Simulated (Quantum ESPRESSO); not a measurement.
## YCo2Ge2: parallel and opposed starts

Does YCo2Ge2 prefer parallel or opposed moments, or none?

Main program and level: Quantum ESPRESSO 7.5; PBE; plane waves with GBRV 1.5 PBE potentials, no spin-orbit coupling.

## 1. The starting structure

The structure is tetragonal, space group I4/mmm (No. 139). The conventional cell has a = 3.970 Å, b = 3.970 Å, c = 10.060 Å, α = 90.00°, β = 90.00°, γ = 90.00°. Y has 8 Ge at 3.09 Å and 8 Co at 3.20 Å nearest. Co has 4 Ge at 2.33 Å and 4 Co at 2.81 Å and 4 Y at 3.20 Å nearest. Nearest to Ge lie 4 Co at 2.33 Å and 1 Ge at 2.59 Å and 4 Y at 3.09 Å. Farther neighbours are not listed.

Structure file:

```cif
data_structure
_symmetry_space_group_name_H-M 'I4/mmm'
_symmetry_Int_Tables_number 139
_cell_length_a 3.9700
_cell_length_b 3.9700
_cell_length_c 10.0600
_cell_angle_alpha 90.000
_cell_angle_beta 90.000
_cell_angle_gamma 90.000
_cell_volume 158.55
loop_
_atom_site_label
_atom_site_type_symbol
_atom_site_symmetry_multiplicity
_atom_site_Wyckoff_symbol
_atom_site_fract_x
_atom_site_fract_y
_atom_site_fract_z
_atom_site_occupancy
Y1 Y 2 a 0.00000 0.00000 0.00000 1
Co1 Co 4 d 0.00000 0.50000 0.25000 1
Ge1 Ge 4 e 0.50000 0.50000 0.12888 1
```

The cell comes from Materials Project 2023-11-01, a database of computed structures, and need not be the stable phase.

## 2. Run 1 (ferro ++)

The signs are those of the starting moments on the seeded atoms, the atoms that are given a moment.

The input, pw.in:

```
&CONTROL
  calculation = 'scf'
  prefix = 'pwscf'
  outdir = './tmp'
  pseudo_dir = './pseudo'
  disk_io = 'nowf'
/
&SYSTEM
  ibrav = 0
  celldm(1) = 8
  nat = 5
  ntyp = 3
  ecutwfc = 40
  ecutrho = 280
  nbnd = 49
  occupations = 'smearing'
  smearing = 'fd'
  degauss = 0.00367493
  nspin = 2
  starting_magnetization(1) = 0
  starting_magnetization(2) = 0.1176
  starting_magnetization(3) = 0
/
&ELECTRONS
  conv_thr = 1d-08
  electron_maxstep = 150
  mixing_beta = 0.3
/
ATOMIC_SPECIES
Y      88.9058 y_pbe_v1.4.uspp.F.UPF
Co     58.9332 co_pbe_v1.2.uspp.F.UPF
Ge     72.6300 ge_pbe_v1.4.uspp.F.UPF
CELL_PARAMETERS alat
  -0.4688882946728    0.4688882946728    1.1881653008585
   0.4688882946728   -0.4688882946728    1.1881653008585
   0.4688882946728    0.4688882946728   -1.1881653008585
ATOMIC_POSITIONS crystal
Y       0.0000000000    0.0000000000    0.0000000000
Co      0.7500000000    0.2500000000    0.5000000000
Co      0.2500000000    0.7500000000    0.5000000000
Ge      0.6288805400    0.6288805400    0.0000000000
Ge      0.3711194600    0.3711194600    0.0000000000
K_POINTS automatic
12 12 12 0 0 0
```

Started as:

```sh
OMP_NUM_THREADS=1 mpirun -n 4 pw.x -nk 4 -in pw.in > pw.out
```

The program printed:

```text
Program PWSCF v.7.5 starts

     Message from routine setup:
     using ibrav=0 with symmetry is DISCOURAGED, use correct ibrav instead

     K-points division:     npool     =       4
     Subspace diagonalization in iterative solution of the eigenvalue problem:

     G-vector sticks info
     --------------------
     sticks:   dense  smooth     PW     G-vecs:    dense   smooth      PW
     Sum        2239    1283    455                42255    18291    3887

     Using Slab Decomposition

     bravais-lattice index     =            0
     lattice parameter (alat)  =       8.0000  a.u.
     unit-cell volume          =     534.9899 (a.u.)^3
     number of atoms/cell      =            5
     number of atomic types    =            3
     number of electrons       =        73.00
     number of Kohn-Sham states=           49
     kinetic-energy cutoff     =      40.0000  Ry
     charge density cutoff     =     280.0000  Ry
     scf convergence threshold =      1.0E-08
     mixing beta               =       0.3000
     number of iterations used =            8  plain     mixing
     Exchange-correlation=  SLA  PW   PBX  PBC
                           (   1   4   3   4   0   0   0)

     celldm(1)=   8.000000  celldm(2)=   0.000000  celldm(3)=   0.000000
     celldm(4)=   0.000000  celldm(5)=   0.000000  celldm(6)=   0.000000

     crystal axes: (cart. coord. in units of alat)
               a(1) = (  -0.468888   0.468888   1.188165 )
               a(2) = (   0.468888  -0.468888   1.188165 )
               a(3) = (   0.468888   0.468888  -1.188165 )

     reciprocal axes: (cart. coord. in units 2 pi/alat)
               b(1) = (  0.000000  1.066352  0.420817 )
               b(2) = (  1.066352  0.000000  0.420817 )
               b(3) = (  1.066352  1.066352  0.000000 )

     PseudoPot. # 1 for Y  read from file:
     y_pbe_v1.4.uspp.F.UPF
     Pseudo is Ultrasoft + core correction, Zval = 11.0
     Generated by new atomic code, or converted to UPF format
     Using radial grid of  885 points,  6 beta functions with:
                l(1) =   0
                l(2) =   0
                l(3) =   1
                l(4) =   1
                l(5) =   2
                l(6) =   2
     Q(r) pseudized with  8 coefficients,  rinner =    1.200   1.200   1.200
                                                       1.200   1.200

     PseudoPot. # 2 for Co read from file:
     co_pbe_v1.2.uspp.F.UPF
     Pseudo is Ultrasoft + core correction, Zval = 17.0
     Generated by new atomic code, or converted to UPF format
     Using radial grid of  863 points,  6 beta functions with:
                l(1) =   0
                l(2) =   0
                l(3) =   1
                l(4) =   1
                l(5) =   2
                l(6) =   2
     Q(r) pseudized with  8 coefficients,  rinner =    1.200   1.200   1.200
                                                       1.200   1.200

     PseudoPot. # 3 for Ge read from file:
     ge_pbe_v1.4.uspp.F.UPF
     Pseudo is Ultrasoft + core correction, Zval = 14.0
     Generated by new atomic code, or converted to UPF format
     Using radial grid of  873 points,  6 beta functions with:
                l(1) =   0
                l(2) =   0
                l(3) =   1
                l(4) =   1
                l(5) =   2
                l(6) =   2
     Q(r) pseudized with  8 coefficients,  rinner =    1.400   1.400   1.400
                                                       1.400   1.400

     atomic species   valence    mass     pseudopotential
     Y                11.00    88.90580     Y ( 1.00)
     Co               17.00    58.93320     Co( 1.00)
     Ge               14.00    72.63000     Ge( 1.00)

     Starting magnetic structure
     atomic species   magnetization
     Y               0.000
     Co              0.118
     Ge              0.000

     16 Sym. Ops., with inversion, found

   Cartesian axes

     site n.     atom                  positions (alat units)
         1        Y      tau(   1) = (   0.0000000   0.0000000   0.0000000  )
         2        Co     tau(   2) = (   0.0000000   0.4688883   0.5940827  )
         3        Co     tau(   3) = (   0.4688883   0.0000000   0.5940827  )
         4        Ge     tau(   4) = (  -0.0000000   0.0000000   1.4944281  )
         5        Ge     tau(   5) = (   0.0000000   0.0000000   0.8819025  )

     number of k points=   163  Fermi-Dirac smearing, width (Ry)=  0.0037

     Number of k-points >= 100: set verbosity='high' to print them.

     Dense  grid:    42255 G-vectors     FFT dimensions: (  60,  60,  60)

     Smooth grid:    18291 G-vectors     FFT dimensions: (  45,  45,  45)

     Check: negative core charge=   -0.000020
     Generating pointlists ...
     new r_m :   0.3013 (alat units)  2.4104 (a.u.) for type    1
     new r_m :   0.2269 (alat units)  1.8156 (a.u.) for type    2
     new r_m :   0.2269 (alat units)  1.8156 (a.u.) for type    3

     Initial potential from superposition of free atoms

     starting charge      70.9938, renormalised to      73.0000
     Starting wfcs are   57 randomized atomic wfcs

     Self-consistent Calculation

     iteration #  1     ecut=    40.00 Ry     beta= 0.30
     Davidson diagonalization with overlap
     ethr =  1.00E-02,  avg # of iterations =  3.1

     total energy              =   -1115.41609810 Ry
     estimated scf accuracy    <       6.53438599 Ry

     total magnetization       =     2.79 Bohr mag/cell
     absolute magnetization    =     3.33 Bohr mag/cell

     iteration #  2     ecut=    40.00 Ry     beta= 0.30
     Davidson diagonalization with overlap
     ethr =  8.95E-03,  avg # of iterations =  2.1

     total energy              =   -1116.39299391 Ry
     estimated scf accuracy    <      12.62657472 Ry

     total magnetization       =     0.30 Bohr mag/cell
     absolute magnetization    =     0.48 Bohr mag/cell

     iteration #  3     ecut=    40.00 Ry     beta= 0.30
     Davidson diagonalization with overlap
     ethr =  8.95E-03,  avg # of iterations =  1.4

     total energy              =   -1117.23729236 Ry
     estimated scf accuracy    <       0.23018868 Ry

     total magnetization       =     1.75 Bohr mag/cell
     absolute magnetization    =     2.18 Bohr mag/cell

     [... further iterations left out ...]

     iteration # 20     ecut=    40.00 Ry     beta= 0.30
     Davidson diagonalization with overlap
     ethr =  2.58E-08,  avg # of iterations =  2.9

     total energy              =   -1117.31382330 Ry
     estimated scf accuracy    <       0.00000121 Ry

     total magnetization       =     0.02 Bohr mag/cell
     absolute magnetization    =     0.02 Bohr mag/cell

     iteration # 21     ecut=    40.00 Ry     beta= 0.30
     Davidson diagonalization with overlap
     ethr =  1.65E-09,  avg # of iterations =  3.0

     total energy              =   -1117.31382511 Ry
     estimated scf accuracy    <       0.00000043 Ry

     total magnetization       =     0.01 Bohr mag/cell
     absolute magnetization    =     0.01 Bohr mag/cell

     iteration # 22     ecut=    40.00 Ry     beta= 0.30
     Davidson diagonalization with overlap
     ethr =  5.92E-10,  avg # of iterations =  1.5

     total energy              =   -1117.31382377 Ry
     estimated scf accuracy    <       0.00000023 Ry

     total magnetization       =     0.01 Bohr mag/cell
     absolute magnetization    =     0.01 Bohr mag/cell

     iteration # 23     ecut=    40.00 Ry     beta= 0.30
     Davidson diagonalization with overlap
     ethr =  3.15E-10,  avg # of iterations =  3.5

     Magnetic moment per site  (integrated on atomic sphere of radius R)
     atom   1 (R=0.301)  charge=  8.8861  magn=  0.0000
     atom   2 (R=0.227)  charge= 15.2998  magn= -0.0003
     atom   3 (R=0.227)  charge= 15.2998  magn= -0.0003
     atom   4 (R=0.227)  charge= 11.6190  magn=  0.0000
     atom   5 (R=0.227)  charge= 11.6190  magn=  0.0000

     End of self-consistent calculation

     Number of k-points >= 100: set verbosity='high' to print the bands.

     the Fermi energy is    14.4048 ev

!    total energy              =   -1117.31382551 Ry
     estimated scf accuracy    <          8.0E-09 Ry
     smearing contrib. (-TS)   =      -0.00198792 Ry
     internal energy E=F+TS    =   -1117.31183760 Ry

     The total energy is F=E-TS. E is the sum of the following terms:
     one-electron contribution =    -696.32462530 Ry
     hartree contribution      =     402.59697743 Ry
     xc contribution           =    -209.67833065 Ry
     ewald contribution        =    -613.90585908 Ry

     total magnetization       =    -0.00 Bohr mag/cell
     absolute magnetization    =     0.00 Bohr mag/cell

     convergence has been achieved in  23 iterations

=------------------------------------------------------------------------------=
   JOB DONE.
=------------------------------------------------------------------------------=
```

Wall time 8.8 min (4 MPI ranks of Arm Neoverse V2, shared host); peak memory 1.1 GiB; 35 min of CPU time.

Spin moment in the atom's sphere by atom:

```csv
atom,spin moment in the atom's sphere (μB)
Y1,0.0000
Co2,-0.0003
Co3,-0.0003
Ge4,0.0000
Ge5,0.0000
```

Numbers from this step:

* smearing term TS: 0.02705 eV
* magnetization: 0 μB
* absolute magnetization: 0 μB
* final state: non-magnetic

## 3. Start 2: antiferro +−

Changes to pw.in since step 2:

```diff
@@ -11,6 +11,6 @@
   nat = 5
-  ntyp = 3
+  ntyp = 4
   ecutwfc = 40
   ecutrho = 280
-  nbnd = 49
+  nbnd = 47
   occupations = 'smearing'
@@ -21,3 +21,4 @@
   starting_magnetization(2) = 0.1176
-  starting_magnetization(3) = 0
+  starting_magnetization(3) = -0.1176
+  starting_magnetization(4) = 0
 /
@@ -30,3 +31,4 @@
 Y      88.9058 y_pbe_v1.4.uspp.F.UPF
-Co     58.9332 co_pbe_v1.2.uspp.F.UPF
+Co1    58.9332 co_pbe_v1.2.uspp.F.UPF
+Co2    58.9332 co_pbe_v1.2.uspp.F.UPF
 Ge     72.6300 ge_pbe_v1.4.uspp.F.UPF
@@ -38,4 +40,4 @@
 Y       0.0000000000    0.0000000000    0.0000000000
-Co      0.7500000000    0.2500000000    0.5000000000
-Co      0.2500000000    0.7500000000    0.5000000000
+Co1     0.7500000000    0.2500000000    0.5000000000
+Co2     0.2500000000    0.7500000000    0.5000000000
 Ge      0.6288805400    0.6288805400    0.0000000000
```

The program printed:

```text
[banner, memory and clock lines left out]
Program PWSCF v.7.5 starts

     Message from routine setup:
     using ibrav=0 with symmetry is DISCOURAGED, use correct ibrav instead

     bravais-lattice index     =            0
     lattice parameter (alat)  =       8.0000  a.u.
     unit-cell volume          =     534.9899 (a.u.)^3
     number of atoms/cell      =            5
     number of atomic types    =            4
     number of electrons       =        73.00
     number of Kohn-Sham states=           47
     kinetic-energy cutoff     =      40.0000  Ry
     charge density cutoff     =     280.0000  Ry
     scf convergence threshold =      1.0E-08
     mixing beta               =       0.3000
     number of iterations used =            8  plain     mixing
     Exchange-correlation=  SLA  PW   PBX  PBC
                           (   1   4   3   4   0   0   0)

     celldm(1)=   8.000000  celldm(2)=   0.000000  celldm(3)=   0.000000
     celldm(4)=   0.000000  celldm(5)=   0.000000  celldm(6)=   0.000000

     crystal axes: (cart. coord. in units of alat)
               a(1) = (  -0.468888   0.468888   1.188165 )
               a(2) = (   0.468888  -0.468888   1.188165 )
               a(3) = (   0.468888   0.468888  -1.188165 )

     reciprocal axes: (cart. coord. in units 2 pi/alat)
               b(1) = (  0.000000  1.066352  0.420817 )
               b(2) = (  1.066352  0.000000  0.420817 )
               b(3) = (  1.066352  1.066352  0.000000 )

     PseudoPot. # 1 for Y  read from file:
     y_pbe_v1.4.uspp.F.UPF
     Pseudo is Ultrasoft + core correction, Zval = 11.0

     PseudoPot. # 2 for Co read from file:
     co_pbe_v1.2.uspp.F.UPF
     Pseudo is Ultrasoft + core correction, Zval = 17.0

     PseudoPot. # 3 for Co read from file:
     co_pbe_v1.2.uspp.F.UPF
     Pseudo is Ultrasoft + core correction, Zval = 17.0

     PseudoPot. # 4 for Ge read from file:
     ge_pbe_v1.4.uspp.F.UPF
     Pseudo is Ultrasoft + core correction, Zval = 14.0

     atomic species   valence    mass     pseudopotential
     Y                11.00    88.90580     Y ( 1.00)
     Co1              17.00    58.93320     Co( 1.00)
     Co2              17.00    58.93320     Co( 1.00)
     Ge               14.00    72.63000     Ge( 1.00)

     Starting magnetic structure
     atomic species   magnetization
     Y               0.000
     Co1             0.118
     Co2            -0.118
     Ge              0.000

      8 Sym. Ops. (no inversion) found

   Cartesian axes

     site n.     atom                  positions (alat units)
         1        Y      tau(   1) = (   0.0000000   0.0000000   0.0000000  )
         2        Co1    tau(   2) = (   0.0000000   0.4688883   0.5940827  )
         3        Co2    tau(   3) = (   0.4688883   0.0000000   0.5940827  )
         4        Ge     tau(   4) = (  -0.0000000   0.0000000   1.4944281  )
         5        Ge     tau(   5) = (   0.0000000   0.0000000   0.8819025  )

     number of k points=   163  Fermi-Dirac smearing, width (Ry)=  0.0037

     Number of k-points >= 100: set verbosity='high' to print them.

     Dense  grid:    42255 G-vectors     FFT dimensions: (  60,  60,  60)

     Smooth grid:    18291 G-vectors     FFT dimensions: (  45,  45,  45)

     Check: negative core charge=   -0.000020
     Generating pointlists ...
     new r_m :   0.3013 (alat units)  2.4104 (a.u.) for type    1
     new r_m :   0.2269 (alat units)  1.8156 (a.u.) for type    2
     new r_m :   0.2269 (alat units)  1.8156 (a.u.) for type    3
     new r_m :   0.2269 (alat units)  1.8156 (a.u.) for type    4

     Initial potential from superposition of free atoms

     starting charge      70.9938, renormalised to      73.0000
     Starting wfcs are   57 randomized atomic wfcs

     Self-consistent Calculation

     iteration #  1     ecut=    40.00 Ry     beta= 0.30
     Davidson diagonalization with overlap
     ethr =  1.00E-02,  avg # of iterations =  2.1

     total energy              =   -1115.53457697 Ry
     estimated scf accuracy    <       6.33186256 Ry

     total magnetization       =    -0.00 Bohr mag/cell
     absolute magnetization    =     2.73 Bohr mag/cell

     iteration #  2     ecut=    40.00 Ry     beta= 0.30
     Davidson diagonalization with overlap
     ethr =  8.67E-03,  avg # of iterations =  2.3

     total energy              =   -1116.41684318 Ry
     estimated scf accuracy    <      11.87671154 Ry

     total magnetization       =     0.00 Bohr mag/cell
     absolute magnetization    =     0.48 Bohr mag/cell

     [... further iterations left out ...]

     iteration # 18     ecut=    40.00 Ry     beta= 0.30
     Davidson diagonalization with overlap
     ethr =  1.19E-10,  avg # of iterations =  2.0

     total energy              =   -1117.31382550 Ry
     estimated scf accuracy    <       0.00000016 Ry

     total magnetization       =    -0.00 Bohr mag/cell
     absolute magnetization    =     0.00 Bohr mag/cell

     iteration # 19     ecut=    40.00 Ry     beta= 0.30
     Davidson diagonalization with overlap
     ethr =  1.19E-10,  avg # of iterations =  1.7

     Magnetic moment per site  (integrated on atomic sphere of radius R)
     atom   1 (R=0.301)  charge=  8.8861  magn=  0.0000
     atom   2 (R=0.227)  charge= 15.2998  magn= -0.0001
     atom   3 (R=0.227)  charge= 15.2998  magn= -0.0001
     atom   4 (R=0.227)  charge= 11.6190  magn=  0.0000
     atom   5 (R=0.227)  charge= 11.6190  magn=  0.0000

     End of self-consistent calculation

     Number of k-points >= 100: set verbosity='high' to print the bands.

     the Fermi energy is    14.4048 ev

!    total energy              =   -1117.31382552 Ry
     estimated scf accuracy    <          8.6E-10 Ry
     smearing contrib. (-TS)   =      -0.00198789 Ry
     internal energy E=F+TS    =   -1117.31183762 Ry

     The total energy is F=E-TS. E is the sum of the following terms:
     one-electron contribution =    -696.32436801 Ry
     hartree contribution      =     402.59670255 Ry
     xc contribution           =    -209.67831308 Ry
     ewald contribution        =    -613.90585908 Ry

     total magnetization       =    -0.00 Bohr mag/cell
     absolute magnetization    =     0.00 Bohr mag/cell

     convergence has been achieved in  19 iterations
```

It took 7.1 min on 4 MPI ranks; peak memory 1.1 GiB; 28 min of CPU time.

Spin moment in the atom's sphere by atom:

```csv
atom,spin moment in the atom's sphere (μB)
Y1,0.0000
Co2,-0.0001
Co3,-0.0001
Ge4,0.0000
Ge5,0.0000
```

This step gave:

| Item | Value |
| --- | --- |
| smearing term TS | 0.02705 eV |
| magnetization | 0 μB |
| absolute magnetization | 0 μB |
| final state | non-magnetic |

(Part 1 of 2 ends here.)

[Logs and program files are shortened in this print: banners, set-up blocks, solver, clock and traceback lines can be left out without a mark of their own.]

[Logs are printed without paths, hosts, clocks, repeated set-up lines and the standing remarks that a program may print on its own settings, such as how far it seeks lower states.]

[Hosts, paths, dates, database ids (printed as entryN), source tags and the programs' standing remarks are cut or masked in the printed files.]

[Where a cell is said to come from a database of computed structures, the database is the Materials Project.]
